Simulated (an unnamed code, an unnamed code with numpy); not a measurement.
Entries from a set of simulations; values are calculated unless marked as measured.

```xyz
6
Lattice="4.592 0.000 0.000 0.000 4.592 0.000 0.000 0.000 2.939" Properties=species:S:1:pos:R:3 pbc="T T T" subject="TiO2 (Rutile): band edges, effective masses and transport" method="DFT PBEsol, scalar-relativistic, plane waves, PAW; PAW set soft_1" program="unnamed code and the unnamed code with numpy post-processing" settings_of_one_run="cutoff 600 eV, 6×6×8 k-mesh, fixed occupations, PAW set soft 1" cost="5 runs, 37 s in all on 4 threads of Arm Neoverse V1, shared host (the runs of this entry)" notes="At 300 K and 1e18 cm⁻³ the electrons give a Lorenz number of 2.19e-8 V²/K², against 1.86e-8 for one parabolic band: non-parabolic or further bands raise it, and so does an edge that the interpolation resolves poorly, so the value is rough. Semilocal functionals usually give gaps that are too small, and light masses that are too light along with them." gap="1.872 eV, direct" valence_band_maximum="Γ" conduction_band_minimum="Γ" electron_masses_m="0.537, 1.12, 1.12" hole_masses_m="2.74, 2.74, 4.52" seebeck_coefficient_at_300_k_n_type_1e19_cm_minus3_x_y_z="-517, -517, -502 µV/K" seebeck_coefficient_at_300_k_p_type_1e19_cm_minus3_x_y_z="410, 410, 416 µV/K"
Ti    0.000    0.000    0.000
Ti    2.296    2.296    1.470
O     1.398    1.398    0.000
O     0.898    3.694    1.470
O     3.194    3.194    0.000
O     3.694    0.898    1.470
```

[Launcher and loader lines and one remark on files are left out of these logs.]

[Logs are printed without paths, hosts, clocks, repeated set-up lines and the standing remarks that a program may print on its own settings, such as how far it seeks lower states.]

[Hosts, paths, dates, database ids (printed as entryN), source tags and the programs' standing remarks are cut or masked in the printed files.]
